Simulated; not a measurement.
# Charge state −1 of V_Ca-P_O in CaO (Fm-3m), part 2 of 2

Aim: the structure, spin and electronic states of V_Ca-P_O in CaO (Fm-3m) with charge −1. The model is a cell of 32 host atoms with 1 site emptied and P put on another atom's site.

Plane-wave PAW DFT, PBEsol; relaxation and single points of a defect supercell at fixed charge in a uniform background.

So far: The starting structure; Geometry, PBEsol.

## Step 3: Single point on the relaxed structure

Level of this step: plane-wave PAW DFT, PBEsol; single point of a charged defect supercell on the structure relaxed with PBEsol.

This run also reports how far each state near the gap is spread, and the spin density at the nuclei.

The input, qm1_M2.point/input.yaml:

```yaml
crystal:
  checkpoint: "../qm1_M2.relax.run"
  host: checkpoint
total_charge: -1
basis:
  ecutwfc: 420
  xc_grid: 2
hamiltonian:
  xc: pbesol
kpoints:
  mp_grid: { grid: [1, 1, 1], shift: [0.25, 0.25, 0.25] }
magnetization:
  spin_polarized: true
  initial_magnetization: 2
  spin_locking: { lock_magnetization: hard }
scf:
  occupations: { method: fermi_dirac, width: 0.01 }
  max_iter: 60
output:
  forces: true
  eigenvalues: true
  charged_corrections:
    epsilon: 3.86
    static_epsilon: 15.74
    defect_position: [0.125, 0.375, 0.25]
  eigenstates: { localisation: true }
  populations: true
  efg: {}
  band_densities: [{ bands: [v1, v1] }, { bands: [c1, c1] }]
  write_density: true
  write_potential: true
  volumetric_format: npy
checkpoint:
  read: "../qm1_M2.relax.run"
  write: "../qm1_M2.point.run"
  compress: false
  write_wavefunctions: false
  write_every: 100000
```

Started as:

```console
$ dft run input.yaml --threads 2 --pin off --max-ram 3768MiB --backend cpu --events-out ev --progress --plain --runs-dir out
```

Numbers of over 12 decimals in the logs are rounded to 6 here.

Log:

```text
[...]
crystal.checkpoint: the structure is that of <dir>, a `relax` run, at its step 9: its result, under pbesol at a charge of -1 e; 31 atoms read, 0 with a starting moment; crystal.structure_sha256 for this input is
[...]
Crystal: 31 atoms, lattice volume = 433.344 Å³
Basis set: ecut = 420 eV, 8391 PW (Γ), exchange–correlation on 120×120×120 points (8 copies of the dense FFT grid, shifted against one another)
Bands: 155, of which v1, the nominal top of the filled ones, is band 123 counted from 1 (122 counted from 0)
Symmetry: 1 space group operations
[...]
k-points: 1
[...]
Stability of the state it starts from, as read at its close in the collinear treatment: not read negative (Ritz values of 1 − χ₀K, real part plus size of imaginary part, from 0.59 to 0.99, by its mixing steps under no symmetry); [...]
Starting moments: Σ|m| = 2 μB on 31 of 31 sites; this step starts from the density that it was given
[...]
iter 1 solved again at ethr=2.18e-12 eV; its pass at ethr=3.10e-3 eV (dr2=5.37e-9 eV) is discarded
[...]
SCF iter   2: F=-36097.367059 eV  HF=-36097.367059 eV  |F-HF|=2.91e-11  |Δ(HF+E_count)|=  5.24e-10  Δρ=3.60e-7 (↑1.82e-7 ↓3.60e-7)  dr2=6.91e-10  dr2_m=1.58e-10  M=2.000 μB ∫|m|=2.103 μB  ethr=2.18e-12  ⟨swp⟩=7.0  Hψ=1252  notcnv=0
SCF 1 converged in 2 iterations: F = -36097.367059 eV  dr2 = 6.91e-10
[...]
SCF converged after 2 iterations
Magnetization: 2.0000 μB (124.0000 up, 122.0000 down)
Absolute magnetization: 2.1064 μB (∫|ρ↑−ρ↓|, with the PAW one-centre terms)
[...]
Per-site moments (μB) at R_I (Å): [(0.013246, 0.915699), (-0.00131934, 0.961438), (0.013503, 0.915870), [... 28 left out ...]
Free energy (F): -36097.367059 eV
[...]
Internal energy: -36097.367058 eV  (E = F + TS)
E sigma→0 (E₀):  -36097.367058 eV
Entropy (-TS):   -0.000001 eV (-0.000 meV/atom)
Fermi energy:    8.819147 (↑ 10.333078, ↓ 8.819147) eV
[...]
--- Forces (eV/Å), atoms counted from 1 ---
  atom   1  Ca     0.00378326    -0.00007559     0.00379980
  atom   2  Ca     0.00220396     0.00282598     0.00536609
  atom   3  Ca    -0.00002403    -0.00028125    -0.00473929
  [... 2 atoms left out ...]
  atom   6  Ca     0.00423195    -0.00193743     0.00049011
  [... 2 atoms left out ...]
  atom   9  Ca     0.00180736    -0.00358491     0.01080764
  [... 3 atoms left out ...]
  atom  13  Ca     0.00377144     0.00068796    -0.00213267
  [... 3 atoms left out ...]
  atom  17  P      0.00881697    -0.00004715    -0.00094521
  atom  18  O     -0.00136340     0.00484831    -0.00091492
  [... 2 atoms left out ...]
  atom  21  O     -0.00780286     0.00007748     0.00257082
  [... 1 atom left out ...]
  atom  23  O     -0.00476029    -0.00058849    -0.00125363
  [... 2 atoms left out ...]
  atom  26  O     -0.00192397     0.00321201    -0.00107023
  [... 5 atoms left out ...]
  max |Σ_I F_I| component: 5.38e-6 eV/Å
--- PAW observables at the nuclei: V_zz in 10²¹ V/m², potentials from the cell's mean, atoms counted from 1 ---
  atom   1  Ca V_zz =    -1.614574   η = 0.8561   by run symmetry: allowed
            electrostatic potential = -2217.046471 V   contact ρ = 41139.831564 e/Å³   contact ρ_s (e/Å³): all electrons +0.234163, valence +0.254127
  [... 2 lines on atoms farther from the defect left out ...]
  atom   3  Ca V_zz =    -1.585656   η = 0.8273   by run symmetry: allowed
[...]
atom   6  Ca V_zz =    -1.704939   η = 0.7869   by run symmetry: allowed
[...]
atom   9  Ca V_zz =    -0.665679   η = 0.5533   by run symmetry: allowed
[...]
atom  13  Ca V_zz =    -1.673785   η = 0.7714   by run symmetry: allowed
[...]
atom  17  P  V_zz =   -18.766009   η = 0.0107   by run symmetry: allowed
[...]
atom  18  O  V_zz =    +1.059792   η = 0.7055   by run symmetry: allowed
[...]
atom  21  O  V_zz =    +1.190901   η = 0.5050   by run symmetry: allowed
[...]
atom  23  O  V_zz =    +1.110449   η = 0.6271   by run symmetry: allowed
[...]
atom  26  O  V_zz =    +1.115373   η = 0.5937   by run symmetry: allowed
[...]
--- Charged-cell corrections in eV (Makov–Payne, q = -1.000 e, ε = 3.860 of the electrons, 15.740 with the ions) ---
[...]
E_corr1          = +0.711962  (monopole, q²α_M/2εL)
  F Makov-Payne    = n/a  (the rows are of the electrons' constant alone; dft place-levels tells what screens the charge)
[...]
--- Band table (eV) ---
[...]
--- Löwdin populations: 31 sites ---
  site symbol       q [e]    m [muB]
     0     Ca      8.3729     0.0062
     1     Ca      8.3606    -0.0006
     2     Ca      8.3732     0.0065
  [... 2 atoms left out ...]
     5     Ca      8.3735     0.0057
  [... 2 atoms left out ...]
     8     Ca      8.3615    -0.0011
  [... 3 atoms left out ...]
    12     Ca      8.3736     0.0060
  [... 3 atoms left out ...]
    16      P      5.8096     1.3669
    17      O      7.2736     0.1037
  [... 2 atoms left out ...]
    20      O      7.2688     0.1121
  [... 1 atom left out ...]
    22      O      7.2722     0.1063
  [... 2 atoms left out ...]
    25      O      7.2707     0.1087
  [... 5 atoms left out ...]
  spilling = 0.021129 (of n_electrons = 246.000000)
--- Band densities, each state counted as filled ---
  window                                       electrons  max residual (eV)  cut levels
  bands: [v1, v1]                    1.000000 + 1.000000             1.4e-5           0
  bands: [c1, c1]                    1.000000 + 1.000000             1.5e-5           0
```

It took 31 s on 2 threads of Arm Neoverse N1, shared host; peak memory 0.96 GiB; 59 s of CPU time.

From eigenstates.tsv, first k-point; energies on the run's zero. The participation number counts the atoms that a state is spread over, of 31; bands count from 0.

| spin | band | energy (eV) | occupation | participation | largest share on | share |
| --- | --- | --- | --- | --- | --- | --- |
| down | 116 | 6.765 | 1.00 | 10.8 | O16 | 0.14 |
| down | 117 | 6.774 | 1.00 | 9.4 | O18 | 0.16 |
| down | 118 | 6.805 | 1.00 | 10.6 | O29 | 0.14 |
| down | 119 | 6.994 | 1.00 | 6.7 | O27 | 0.34 |
| down | 120 | 7.592 | 1.00 | 5.6 | O18 | 0.21 |
| down | 121 | 8.691 | 1.00 | 3.3 | P17 | 0.54 |
| down | 122 | 8.947 | 0.00 | 3.1 | P17 | 0.55 |
| down | 123 | 9.251 | 0.00 | 3.6 | P17 | 0.50 |
| down | 124 | 12.514 | 0.00 | 23.0 | P17 | 0.09 |
| down | 125 | 12.597 | 0.00 | 23.4 | Ca5 | 0.07 |
| down | 126 | 12.619 | 0.00 | 19.3 | Ca12 | 0.13 |
| up | 118 | 6.775 | 1.00 | 9.9 | O24 | 0.15 |
| up | 119 | 6.855 | 1.00 | 5.4 | O27 | 0.40 |
| up | 120 | 7.371 | 1.00 | 6.0 | O18 | 0.21 |
| up | 121 | 7.843 | 1.00 | 4.0 | P17 | 0.48 |
| up | 122 | 8.297 | 1.00 | 4.7 | P17 | 0.42 |
| up | 123 | 8.334 | 1.00 | 3.3 | P17 | 0.53 |
| up | 124 | 12.332 | 0.00 | 20.2 | P17 | 0.11 |
| up | 125 | 12.459 | 0.00 | 16.2 | Ca12 | 0.16 |
| up | 126 | 12.534 | 0.00 | 17.1 | Ca12 | 0.15 |
| up | 127 | 12.588 | 0.00 | 23.3 | Ca5 | 0.07 |
| up | 128 | 12.592 | 0.00 | 18.1 | P17 | 0.10 |

Under PBEsol at one point at (¼, ¼, ¼), the highest filled state is spin down, spread over 3 of 31 atoms, and the lowest empty one, 0.26 eV above it, is spin down, spread over 3 of 31 atoms.

Löwdin populations of the atoms near the centre, and their excess over far atoms of the same element, which can also hold differences between inequivalent host sites (the log counts sites from 0):

| atom | distance from the centre (Å) | electrons | excess |
| --- | --- | --- | --- |
| P17 | 0.33 | 5.810 | - |
| O26 | 2.80 | 7.271 | -0.046 |
| O23 | 2.81 | 7.272 | -0.044 |
| O21 | 2.81 | 7.269 | -0.048 |
| Ca6 | 2.81 | 8.374 | 0.021 |
| Ca3 | 2.82 | 8.373 | 0.021 |
| O18 | 2.82 | 7.274 | -0.043 |
| Ca1 | 2.83 | 8.373 | 0.020 |

The largest moments in the atoms' spheres: P17 0.83, O21 0.10, O26 0.10, O23 0.10, O18 0.10, O28 0.02 μB.

Contact couplings A = (2/3) μ0 ge μB gN μN ρs / (2S h), for each element's most abundant magnetic isotope:

| atom | isotope | distance from the centre (Å) | contact spin density (e/Å³) | A (MHz) |
| --- | --- | --- | --- | --- |
| P17 | 31P | 0.33 | 2.04 | 274.4 |
| O21 | 17O | 2.81 | 0.241 | -10.8 |
| O26 | 17O | 2.80 | 0.228 | -10.3 |
| O23 | 17O | 2.81 | 0.225 | -10.1 |
| O18 | 17O | 2.82 | 0.215 | -9.6 |
| Ca3 | 43Ca | 2.82 | 0.241 | -5.4 |
| Ca1 | 43Ca | 2.83 | 0.234 | -5.2 |
| Ca13 | 43Ca | 2.83 | 0.217 | -4.8 |
| Ca6 | 43Ca | 2.81 | 0.211 | -4.7 |
| Ca12 | 43Ca | 3.59 | 0.144 | -3.2 |

Spin density in the ab plane at fractional z = 0.250, through the centre, with atoms of Ca and P and O within 0.45 Å of it.

Ten even steps from '_' (-0.01 e/Å³) to '@' (0.23 e/Å³), each cell a mean:
```
______________________________________________
______________________________________________
______________________________________________
______________________________________________
______________________________________________
______________________________________________
______________________________________________
______________________________________________
______________________________________________
______________________________________________
______......__________________________________
____..--==::..________________________________
__..==%%%%==..________________________________
__..++@@@@++..________________________________
____..++**--..________________________________
--::....::..______________________________..::
**==..__________________________________..::==
++--__________________________________....--==
--..__________________________________....::--
....____________________________________....::
__________________________________________....
______________________________________________
______________________________________________
```
Columns run along a (8.3 Å), rows up along b (8.3 Å). Atoms in or near the plane, at fractional coordinates: Ca at (0.00, 0.74), Ca at (0.49, 0.25), Ca at (0.75, 0.00), P at (0.09, 0.34), O at (0.25, 0.99), O at (0.52, 0.77), O at (0.74, 0.50).

Electrostatic potential energy in the ab plane at fractional z = 0.250, through the centre, with atoms of Ca and P and O within 0.45 Å of it. With pseudopotentials it is smooth inside the atoms' cores, unlike the true potential.

Values in eV, 12 rows by 16 columns, each cell a mean:
```
 10  11   6 -24 -22   6  11  11  11   8  -9 -38 -33  -5   9  11
 -2   1   8   9  10  10  10  10   1   2   5   1   4   9  10   5
-45 -24   4  10  11  11  11 -13 -39 -16  11  11  11  10   0 -29
-40 -11   8  12  12  13  12  -4 -10   7  11  11  11   8  -9 -41
  2   9  13  14  14  14  14  13  12  10  10  10   6   9   4  -3
 12  12  12  12  13  14  14  12  11  11   7 -24 -31   1  11  10
  8  -6 -10   4  12  14  13  11   9  10   3 -22 -11  10  12  12
-22 -49 -44  -2  12  13   9  -1  -8   0   9  11  12  11  11   8
-25 -37 -14   9  12   9  -9 -41 -46 -16   7  11  11  11  11   5
  6   7  10  12  11   6 -15 -39 -28  -1  10  11  10   9  10   9
 11  11  11  12   9   9   5   2   6  10   9   1  -8  -3   6  10
 11  11  11 -13 -29  -4  11  11  11   9  -2 -35 -47 -22   4  10
```
Columns run along a (8.3 Å; values clipped at the 3rd and 97th percentile), rows up along b (8.3 Å). Atoms in or near the plane, at fractional coordinates: Ca at (0.00, 0.74), Ca at (0.49, 0.25), Ca at (0.75, 0.00), P at (0.09, 0.34), O at (0.25, 0.99), O at (0.52, 0.77), O at (0.74, 0.50).

Valence density in the ab plane at fractional z = 0.250, through the centre, with atoms of Ca and P and O within 0.45 Å of it. It is the smooth field of the valence electrons, not physical close to the nuclei.

Ten even steps from '0' (0.0 e/Å³) to '9' (6.5 e/Å³), each cell a mean:
```
00014972000000037851000
00002420000000013310000
00000100000000000000000
11000000000242100000000
65200000002695100000013
96200000003993000000027
84100000002431000000038
31000000000100000000024
00000000000000000000000
00000000000000001321000
00000000000000015851000
00000000000000038941000
00000000000000025410000
01000000000000011100000
10000000000110000000000
10000000002552000000000
00110000026972000000000
00000000037951000000000
00000000024420000000000
00000000001000000000000
00000010000000000121000
00000242000000003652000
00002894100000027972000
```
Columns run along a (8.3 Å), rows up along b (8.3 Å). Atoms in or near the plane, at fractional coordinates: Ca at (0.00, 0.74), Ca at (0.49, 0.25), Ca at (0.75, 0.00), P at (0.09, 0.34), O at (0.25, 0.99), O at (0.52, 0.77), O at (0.74, 0.50).

From the caveats of place-levels on the PBEsol run of this state at one point at (¼, ¼, ¼), each cut to its opening words:

- charge −1 (2 μB): how wide its charge is, is not read beside other atoms or cores, and a band state would take no correction
- charge −1 (2 μB): its alignment with the host at atomic sites is doubtful: the mean over the far sites moves by -0.1527 eV from their farther parts to their nearer, more than [...]
- charge −1 (2 μB): the far atoms show a dipole or second moment of the defect's charge, for which the correction takes or leaves out 3.112 eV: further moments aren't read, and [...]
- charge −1 (2 μB): flagged: stability check not made

## Step 4: Summary of results

* charge: −1
* total moment: 2.00 μB, locked in the input
* energy gained in the first finished relaxation of this state as set up: 3.31 eV, from the randomly displaced start
* largest displacement from the ideal sites: 0.87 Å
* atoms nearest to the centre: P 0.33, O 2.80, O 2.81, O 2.81, Ca 2.81, Ca 2.82, O 2.82, Ca 2.83, Ca 2.83 Å
* highest filled state at the first k-point: spin down, spread over 3 of 31 atoms
* lowest empty state at the first k-point: 0.26 eV above it, spin down, spread over 3 of 31 atoms
* largest moment in an atom's sphere: 0.83 μB on P17
* largest contact hyperfine coupling: 274 MHz (31P, P17)

What this shows: At charge −1 the cell relaxes by 3.31 eV from its start (a figure that depends in part on that start) in its first finished relaxation; after the last one (PBEsol) atoms stand up to 0.87 Å from the ideal sites; at the first k-point the highest filled state is spread over 3 of 31 atoms and the lowest empty one lies 0.26 eV above it. place-levels (PBEsol) holds charge −1 at 2 μB (lowest) and 0 μB (0.30 eV over the lowest), and puts (0/−1) at 2.73 eV (no change of the lowest state) and (−1/−2) at 1.71 eV (no change of the lowest state) above the valence top, with a gap of 3.54 eV. The energy fell by 3.309 eV from the randomly displaced start; against the sites as typed, P17 ends farthest off, by 0.87 Å, once the mean shift is taken out. What this leaves open: one k-point off the zone centre stands for the whole zone; the images are only 8.3 Å apart; PBEsol makes the gap too small and tends to spread out bound carriers.

[Logs are printed without paths, hosts, clocks, repeated set-up lines and the standing remarks that a program may print on its own settings, such as how far it seeks lower states.]

[Hosts, paths, dates, database ids (printed as entryN), source tags and the programs' standing remarks are cut or masked in the printed files.]

[A defect's name tells the site on which it was built; relaxed atoms can leave that site.]

[For some hosts the program warned that the k-mesh of the response run may be too coarse for force constants and the static dielectric constant; such warnings are not shown here.]
